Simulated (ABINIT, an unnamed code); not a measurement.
# SrGaSiH (P3m1): bands and cutoff in G0W0 with ABINIT

What does each rung of G0W0 on SrGaSiH (P3m1) cost, and what does it buy?

Program: ABINIT 10.8.3. Level of theory: LDA and many-body steps on it, plane waves. Results are calculated unless marked as measured.

## Step 1: Set-up

It takes space group P3m1 (No. 156, trigonal). Conventional cell: a = 4.188 Å, b = 4.188 Å, c = 5.003 Å, α = 90.00°, β = 90.00°, γ = 120.00°. Sr has 3 H at 2.47 Å and 3 Si at 3.28 Å and 3 Ga at 3.31 Å nearest. Ga has 1 H at 1.77 Å and 3 Si at 2.47 Å nearest. Si has 3 Ga at 2.47 Å and 3 Sr at 3.28 Å and 3 H at 3.33 Å nearest. H has 1 Ga at 1.77 Å and 3 Sr at 2.47 Å nearest. Farther neighbours are not listed.

The cell and positions come from the Crystallography Open Database and are kept as given unless a step says otherwise.

## Step 2: Empty states on the mesh, 3×3×2 mesh, 155 bands

This step: ABINIT 10.8.3; DFT, LDA, plane waves, norm-conserving pseudopotentials.

The sums over transitions need many empty states on a uniform mesh; this step solves for them.

Contents of run.abi:

```
acell 3*1.0 Angstrom
rprim 
  4.188100000006 -0.000000000001 0.000000000000
  -2.094050000002 3.627000993595 0.000000000000
  0.000000000000 0.000000000000 5.002500000000
ntypat 4
znucl 38 31 14 1
natom 4
typat 1 2 3 4
xred 
  0.000000000000 0.000000000000 0.000000000000
  0.666666666667 0.333333333333 0.549400000000
  0.333333333333 0.666666666667 0.444400000000
  0.666666666667 0.333333333333 0.903100000000
pp_dirpath "pseudos"
pseudos "Sr.upf, Ga.upf, Si.upf, H.upf"
ecut 45
ngkpt 3 3 2
nshiftk 1
shiftk 0 0 0
kptopt 1
chksymbreak 0
iscf -2
irdden 1
istwfk *1
nband 155
nbdbuf 14
tolwfr 1e-09
nstep 60
prtvol 0
indata_prefix "in"
outdata_prefix "out"
tmpdata_prefix "tmp"
```

Run with:

```console
> OMP_NUM_THREADS=1 mpirun -n 4 abinit run.abi > log
```

Numbers of over 12 decimals in the logs are rounded to 6 here.

The program printed:

```text
.Version 10.8.3 of ABINIT. v10.8.2 released Aug 2026.

 Symmetries : space group P3 m 1 (#156); Bravais hP (primitive hexag.)
[... echo of the input left out ...]
== DATASET  1 ==================================================================
-   mpi_nproc: 4, omp_nthreads: 1 (-1 if OMP is not activated)

--- !DatasetInfo
iteration_state: {dtset: 1, }
dimensions: {natom: 4, nkpt: 6, mband: 155, nsppol: 1, nspinor: 1, nspden: 1, mpw: 7415, }
cutoff_energies: {ecut:  45.0, pawecutdg:  -1.0, }
[...]
2.83396    2.84704    2.84704    2.85282    2.87678    2.88406    2.88406    2.88480
   2.88480    2.91336    2.92938    2.92938    2.96370    2.96370    2.97149    2.98690
   2.98830    3.00120    3.00352
 prteigrs : prtvol=0 or 1, do not print more k-points.

== END DATASET(S) ==============================================================
================================================================================

 -outvars: echo values of variables after computation  --------
            nband         155
             nkpt           6
          spgroup         156
 [... the other variables as echoed above ...]

 Calculation completed.
```

Run time: 87 s. Hardware: 4 MPI ranks of Arm Neoverse V1, shared host; peak memory 0.43 GiB.

This step gave:

```
gap                                                           : 0.6675 eV
k of the valence top                                          : 0, 0, 0.5
k of the conduction bottom                                    : 0.3333, 0.3333, 0
least direct gap                                              : 0.8800 eV
k points computed                                             : 6
lowest point of the top converged band, above the valence top : 67.5327 eV
```

On this mesh the gap is 0.667 eV.

The density comes from a self-consistent run that is not shown.

## Step 3: Screening, 3×3×2 mesh, 33 bands, screening to 62.6 eV

The RPA dielectric matrix is built and inverted for each q.

This step: RPA screening on LDA, plane waves, norm-conserving pseudopotentials.

Changes to run.abi since step 2:

```diff
@@ -22,10 +22,11 @@
 chksymbreak 0
-iscf -2
-irdden 1
 istwfk *1
-nband 155
-nbdbuf 14
-tolwfr 1e-09
-nstep 60
-prtvol 0
+occopt 1
+irdwfk 1
+optdriver 3
+nband 33
+ecuteps 2.3
+inclvkb 2
+awtr 1
+symchi 1
 indata_prefix "in"
```

The program printed:

```text
.Version 10.8.3 of ABINIT. v10.8.2 released Aug 2026.

 Symmetries : space group P3 m 1 (#156); Bravais hP (primitive hexag.)
[... echo of the input left out ...]
== DATASET  1 ==================================================================
-   mpi_nproc: 4, omp_nthreads: 1 (-1 if OMP is not activated)

--- !DatasetInfo
iteration_state: {dtset: 1, }
dimensions: {natom: 4, nkpt: 6, mband: 33, nsppol: 1, nspinor: 1, nspden: 1, mpw: 7415, }
cutoff_energies: {ecut:  45.0, pawecutdg:  -1.0, }
electrons: {nelect:   3.60000000E+01, charge:   0.00000000E+00, occopt:   1.00000000E+00, tsmear:   1.00000000E-02, }

 SCREENING: Calculation of the susceptibility and dielectric matrices

 Based on a program developped by R.W. Godby, V. Olevano, G. Onida, and L. Reining.
 Incorporated in ABINIT by V. Olevano, G.-M. Rignanese, and M. Torrent.
.Using double precision arithmetic ; gwpc =  8

[... cell and pseudopotentials left out ...]
--------------------------------------------------------------------------------

 ==== K-mesh for the wavefunctions ====
 Number of points in the irreducible wedge :     6
[... list of points left out ...]
 Together with  6 symmetry operations and time-reversal symmetry
 yields    18 points in the full Brillouin Zone.

 ==== Q-mesh for the screening function ====
 Number of points in the irreducible wedge :     6
[... list of points left out ...]
 Together with  6 symmetry operations and time-reversal symmetry
 yields    18 points in the full Brillouin Zone.

 setmesh: FFT mesh size selected  =    25x   25x   36
          total number of points  =        22500

 vcoul_init : cutoff-mode = AUXILIARY_FUNCTION
 q-points for optical limit:   1
     1)      0.000010    0.000020    0.000030

- screening: taking advantage of time-reversal symmetry
- Maximum band index for partially occupied states nbvw = 18
- Remaining bands to be divided among processors   nbcw = 15
- Number of bands treated by each node ~3

 Number of electrons calculated from density =   36.0000; Expected =   36.0000
 average of density, n =  0.070203
 r_s =    1.5038
 omega_plasma =   25.5583 [eV]

 calculating chi0 at frequencies [eV] :
  1    0.000000E+00    0.000000E+00
  2    0.000000E+00    2.555834E+01

--------------------------------------------------------------------------------
  q-point number  1        q = ( 0.000000, 0.000000, 0.000000) [r.l.u.]
--------------------------------------------------------------------------------
[... chi0 elements left out ...]
 For q-point:  0.000010 0.000020 0.000030
  dielectric constant =  40.9916
  dielectric constant without local fields =  45.8534

  Average fulfillment of the sum rule on Im[epsilon] for q-point    1 :     19.46  [%]
[... wings left out ...]
  q-point number  2        q = ( 0.333333, 0.000000, 0.000000) [r.l.u.]
--------------------------------------------------------------------------------
[... chi0 elements left out ...]
  Average fulfillment of the sum rule on Im[epsilon] for q-point    2 :     31.26  [%]

 [... 4 further q-points ...]
```

Wall time 7.4 s (4 MPI ranks); peak memory 0.62 GiB.

This step gave:

```yaml
eps_infinity_with_local_fields_on_this_mesh_along_the_program_s_q_direction: 40.99
the_same_without_local_fields: 45.85
plasma_frequency: 25.56 eV
plane_waves_in_the_screening_matrix: 85
```

Local fields lower ε∞ by 11 %. On a Γ-centred mesh this coarse the value itself is usually too large, while a short band sum pulls it down.

## Step 4: 33 bands, 62.6 eV

The self-energy is evaluated for the states that the input lists, and the levels follow from it, in one-shot runs by the linearised quasiparticle equation.

This step: G0W0 on LDA, plane waves, norm-conserving pseudopotentials.

Changes to run.abi since step 3:

```diff
@@ -25,8 +25,19 @@
 irdwfk 1
-optdriver 3
+optdriver 4
 nband 33
+gwcalctyp 0
+ecutsigx 45
+symsigma 1
+nkptgw 3
+kptgw 
+  0.0000000000 0.0000000000 0.5000000000
+  0.3333333333 0.3333333333 0.0000000000
+  0.0000000000 0.0000000000 0.0000000000
+bdgw 
+  16 21
+  17 20
+  17 21
 ecuteps 2.3
-inclvkb 2
-awtr 1
-symchi 1
+irdscr 1
+ppmodel 1
 indata_prefix "in"
```

The program printed:

```text
.Version 10.8.3 of ABINIT. v10.8.2 released Aug 2026.

 Symmetries : space group P3 m 1 (#156); Bravais hP (primitive hexag.)
[... echo of the input left out ...]
== DATASET  1 ==================================================================
-   mpi_nproc: 4, omp_nthreads: 1 (-1 if OMP is not activated)

--- !DatasetInfo
iteration_state: {dtset: 1, }
dimensions: {natom: 4, nkpt: 6, mband: 33, nsppol: 1, nspinor: 1, nspden: 1, mpw: 7415, }
cutoff_energies: {ecut:  45.0, pawecutdg:  -1.0, }
electrons: {nelect:   3.60000000E+01, charge:   0.00000000E+00, occopt:   1.00000000E+00, tsmear:   1.00000000E-02, }

 SIGMA: Calculation of the GW corrections

 Based on a program developped by R.W. Godby, V. Olevano, G. Onida, and L. Reining.
 Incorporated in ABINIT by V. Olevano, G.-M. Rignanese, and M. Torrent.
.Using double precision arithmetic ; gwpc =  8

[... cell and pseudopotentials left out ...]
--------------------------------------------------------------------------------

 ==== K-mesh for the wavefunctions ====
 Number of points in the irreducible wedge :     6
[... list of points left out ...]
 Together with  6 symmetry operations and time-reversal symmetry
 yields    18 points in the full Brillouin Zone.

 ==== Q-mesh for screening function ====
 Number of points in the irreducible wedge :     6
[... list of points left out ...]
 Together with  6 symmetry operations and time-reversal symmetry
 yields    18 points in the full Brillouin Zone.

 vcoul_init : cutoff-mode = AUXILIARY_FUNCTION
 q-points for optical limit:   1
     1)      0.000010    0.000020    0.000030
 setmesh: FFT mesh size selected  =    45x   45x   60
          total number of points  =       121500

 Number of electrons calculated from density =   36.0000; Expected =   36.0000
 average of density, n =  0.070203
 r_s =    1.5038
 omega_plasma =   25.5583 [eV]

 === KS Band Gaps ===
  >>>> For spin  1
   Minimum direct gap =   0.8800 [eV], located at k-point      :   0.0000  0.0000  0.5000
   Fundamental gap    =   0.6674 [eV], Top of valence bands at :   0.0000  0.0000  0.5000
                                       Bottom of conduction at :   0.3333  0.3333  0.0000
 SIGMA fundamental parameters:
 PLASMON POLE MODEL  1
 number of plane-waves for SigmaX                 7415
 number of plane-waves for SigmaC and W             85
 number of plane-waves for wavefunctions          7415
 number of bands                                    33
 number of independent spin polarizations            1
 number of spinorial components                      1
 number of k-points in IBZ                           6
 number of q-points in IBZ                           6
 number of symmetry operations                       6
 number of k-points in BZ                           18
 number of q-points in BZ                           18
 number of frequencies for dSigma/dE                 9
 frequency step for dSigma/dE [eV]                0.25
 number of omega for Sigma on real axis              0
 max omega for Sigma on real axis  [eV]           0.00
 zcut for avoiding poles [eV]                     0.10

 EPSILON^-1 parameters (SCR file):
 dimension of the eps^-1 matrix on file             85
 dimension of the eps^-1 matrix used                85
 number of plane-waves for wavefunctions          7415
 number of bands                                    33
 number of q-points in IBZ                           6
 number of frequencies                               2
 number of real frequencies                          1
 number of imag frequencies                          1

 matrix elements of self-energy operator (all in [eV])

 Perturbative Calculation

--- !SelfEnergy_ee
iteration_state: {dtset: 1, }
kpoint     : [   0.000,    0.000,    0.500, ]
spin       : 1
KS_gap     :    0.880
QP_gap     :    1.834
Delta_QP_KS:    0.954
data: !SigmaeeData |
     Band     E0 <VxcDFT>   SigX SigC(E0)      Z dSigC/dE  Sig(E)    E-E0       E
       16   5.890 -11.718 -13.136   2.313   0.789  -0.267 -11.012   0.707   6.597
       17   5.890 -11.718 -13.136   2.313   0.789  -0.267 -11.012   0.707   6.597
       18   6.154 -10.795 -12.022   1.916   0.783  -0.277 -10.256   0.539   6.693
       19   7.034 -12.260  -7.595  -2.772   0.789  -0.267 -10.766   1.494   8.528
       20   7.826 -10.740  -6.174  -2.802   0.802  -0.247  -9.326   1.414   9.241
       21   7.826 -10.740  -6.174  -2.802   0.802  -0.247  -9.326   1.414   9.241

--- !SelfEnergy_ee
iteration_state: {dtset: 1, }
kpoint     : [   0.333,    0.333,    0.000, ]
spin       : 1
KS_gap     :    1.565
QP_gap     :    2.162
Delta_QP_KS:    0.597
data: !SigmaeeData |
     Band     E0 <VxcDFT>   SigX SigC(E0)      Z dSigC/dE  Sig(E)    E-E0       E
[...]
--- !SelfEnergy_ee
iteration_state: {dtset: 1, }
kpoint     : [   0.000,    0.000,    0.000, ]
spin       : 1
KS_gap     :    1.462
QP_gap     :    2.056
Delta_QP_KS:    0.594
data: !SigmaeeData |
     Band     E0 <VxcDFT>   SigX SigC(E0)      Z dSigC/dE  Sig(E)    E-E0       E
[...]
19   6.905 -11.241  -6.919  -2.667   0.791  -0.265  -9.933   1.308   8.213
       20   9.244 -10.669  -6.003  -2.951   0.793  -0.262  -9.309   1.359  10.603
       21   9.244 -10.669  -6.003  -2.951   0.793  -0.262  -9.309   1.359  10.603

== END DATASET(S) ==============================================================
================================================================================

 -outvars: echo values of variables after computation  --------
           etotal      0.0000000000E+00
            nband          33
             nkpt           6
          spgroup         156
 [... the other variables as echoed above ...]

 Calculation completed.
```

Elapsed: 5.5 s, on 4 MPI ranks; peak memory 0.19 GiB.

Numbers from this step:

| Item | Value |
| --- | --- |
| G0W0 gap on the points computed | 1.292 eV |
| starting gap on the mesh | 0.6675 eV |
| k of the valence top | 0, 0, 0.5 |
| k of the conduction bottom | 0.3333, 0.3333, 0 |
| Z at the valence top | 0.783 |
| Z at the conduction bottom | 0.802 |
| least direct G0W0 gap on the computed points | 1.835 eV |

The gap on the mesh goes from 0.67 eV to 1.29 eV, a correction of +0.62 eV.

## Step 5: Screening, 3×3×2 mesh, 68 bands, screening to 114.3 eV

This step: RPA screening on LDA, plane waves, norm-conserving pseudopotentials.

Changes to run.abi since step 4:

```diff
@@ -25,19 +25,8 @@
 irdwfk 1
-optdriver 4
-nband 33
-gwcalctyp 0
-ecutsigx 45
-symsigma 1
-nkptgw 3
-kptgw 
-  0.0000000000 0.0000000000 0.5000000000
-  0.3333333333 0.3333333333 0.0000000000
-  0.0000000000 0.0000000000 0.0000000000
-bdgw 
-  16 21
-  17 20
-  17 21
-ecuteps 2.3
-irdscr 1
-ppmodel 1
+optdriver 3
+nband 68
+ecuteps 4.2
+inclvkb 2
+awtr 1
+symchi 1
 indata_prefix "in"
```

The program printed:

```text
.Version 10.8.3 of ABINIT. v10.8.2 released Aug 2026.

 Symmetries : space group P3 m 1 (#156); Bravais hP (primitive hexag.)
[... echo of the input left out ...]
== DATASET  1 ==================================================================
-   mpi_nproc: 4, omp_nthreads: 1 (-1 if OMP is not activated)

--- !DatasetInfo
iteration_state: {dtset: 1, }
dimensions: {natom: 4, nkpt: 6, mband: 68, nsppol: 1, nspinor: 1, nspden: 1, mpw: 7415, }
cutoff_energies: {ecut:  45.0, pawecutdg:  -1.0, }
electrons: {nelect:   3.60000000E+01, charge:   0.00000000E+00, occopt:   1.00000000E+00, tsmear:   1.00000000E-02, }

 SCREENING: Calculation of the susceptibility and dielectric matrices

 Based on a program developped by R.W. Godby, V. Olevano, G. Onida, and L. Reining.
 Incorporated in ABINIT by V. Olevano, G.-M. Rignanese, and M. Torrent.
.Using double precision arithmetic ; gwpc =  8

[... cell and pseudopotentials left out ...]
--------------------------------------------------------------------------------

 ==== K-mesh for the wavefunctions ====
 Number of points in the irreducible wedge :     6
[... list of points left out ...]
 Together with  6 symmetry operations and time-reversal symmetry
 yields    18 points in the full Brillouin Zone.

 ==== Q-mesh for the screening function ====
 Number of points in the irreducible wedge :     6
[... list of points left out ...]
 Together with  6 symmetry operations and time-reversal symmetry
 yields    18 points in the full Brillouin Zone.

 setmesh: FFT mesh size selected  =    27x   27x   40
          total number of points  =        29160

 vcoul_init : cutoff-mode = AUXILIARY_FUNCTION
 q-points for optical limit:   1
     1)      0.000010    0.000020    0.000030

- screening: taking advantage of time-reversal symmetry
- Maximum band index for partially occupied states nbvw = 18
- Remaining bands to be divided among processors   nbcw = 50
- Number of bands treated by each node ~12

 Number of electrons calculated from density =   36.0000; Expected =   36.0000
 average of density, n =  0.070203
 r_s =    1.5038
 omega_plasma =   25.5583 [eV]

 calculating chi0 at frequencies [eV] :
  1    0.000000E+00    0.000000E+00
  2    0.000000E+00    2.555834E+01

--------------------------------------------------------------------------------
  q-point number  1        q = ( 0.000000, 0.000000, 0.000000) [r.l.u.]
--------------------------------------------------------------------------------
[... chi0 elements left out ...]
 For q-point:  0.000010 0.000020 0.000030
  dielectric constant =  41.3595
  dielectric constant without local fields =  45.8927

  Average fulfillment of the sum rule on Im[epsilon] for q-point    1 :     39.13  [%]
[... wings left out ...]
  q-point number  2        q = ( 0.333333, 0.000000, 0.000000) [r.l.u.]
--------------------------------------------------------------------------------
[... chi0 elements left out ...]
  Average fulfillment of the sum rule on Im[epsilon] for q-point    2 :     44.89  [%]

 [... 4 further q-points ...]
```

It took 17 s on 4 MPI ranks; peak memory 0.83 GiB; 67 s of CPU time.

This step gave:

```yaml
eps_infinity_with_local_fields_on_this_mesh_along_the_program_s_q_direction: 41.36
the_same_without_local_fields: 45.89
plasma_frequency: 25.56 eV
plane_waves_in_the_screening_matrix: 225
```

[end of part 1 of 2]

[Paths, hosts, dates, memory and timing lines, banners, echoed tables and standing remarks are left out of the program output.]

[Logs are printed without paths, hosts, clocks, repeated set-up lines and the standing remarks that a program may print on its own settings, such as how far it seeks lower states.]

[Runs of the session that timed out or met a known fault of the program may be left out.]

[Hosts, paths, dates, database ids (printed as entryN), source tags and the programs' standing remarks are cut or masked in the printed files.]

[G0W0 gaps are taken among the corrected bands and points alone; a level outside them can change the order at an edge.]

[Where the unnamed code stands beside ABINIT at settings called matched, ABINIT's density can come from a denser mesh and the files from another edition; pairs whose starting gaps differed by over 0.03 eV were left out, so agreement reads better than it is.]
